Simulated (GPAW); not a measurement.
Records of electronic-structure calculations.

```cif
data_mgte
_symmetry_space_group_name_H-M 'P6_3mc'
_symmetry_Int_Tables_number 186
_cell_length_a 4.5200
_cell_length_b 4.5200
_cell_length_c 7.3300
_cell_angle_alpha 90.000
_cell_angle_beta 90.000
_cell_angle_gamma 120.000
_cell_volume 129.69
loop_
_atom_site_label
_atom_site_type_symbol
_atom_site_symmetry_multiplicity
_atom_site_Wyckoff_symbol
_atom_site_fract_x
_atom_site_fract_y
_atom_site_fract_z
_atom_site_occupancy
Te1 Te 2 b 0.66667 0.33333 0.88500 1
Mg1 Mg 2 b 0.66667 0.33333 0.50000 1
_calc_subject 'How MgTe absorbs and reflects light'
_calc_method 'DFT, PBE, plane-wave PAW (GPAW data sets), scalar-relativistic, RPA, optical limit (and 2 further levels or steps)'
_calc_program 'GPAW 26.7.0'
_calc_settings_of_one_run 'response mesh 9×9×4, line width 0.15 eV, local field cutoff 50 eV, cutoff 500 eV, RPA kernel'
_calc_cost '3 runs, 7.2 min in all on 1 thread of Arm Neoverse V2, shared host (the runs of this entry)'
_calc_notes 'Excitons and phonon-assisted transitions are missing; PBE gaps are as a rule too small, which pulls the onset down and ε∞ up. Distinct maxima of Im ε, read by a parabola through the highest points, lie at 4.52 eV (11) and 5.31 eV (8.7) for E ∥ x. Spin-orbit coupling is left out although heavy atoms are present.'
_calc_electronic_dielectric_constant_eps_infinity_mean_over_x_y_and_z_by_symmetry_where_fewer_were_run_rpa '4.96'
_calc_main_peak_of_im_epsilon_first_axis '4.52 eV'
```

[Machine, clock and banner lines and Python warnings are left out of the logs.]

[Logs are printed without paths, hosts, clocks, repeated set-up lines and the standing remarks that a program may print on its own settings, such as how far it seeks lower states.]

[Hosts, paths, dates, database ids (printed as entryN), source tags and the programs' standing remarks are cut or masked in the printed files.]
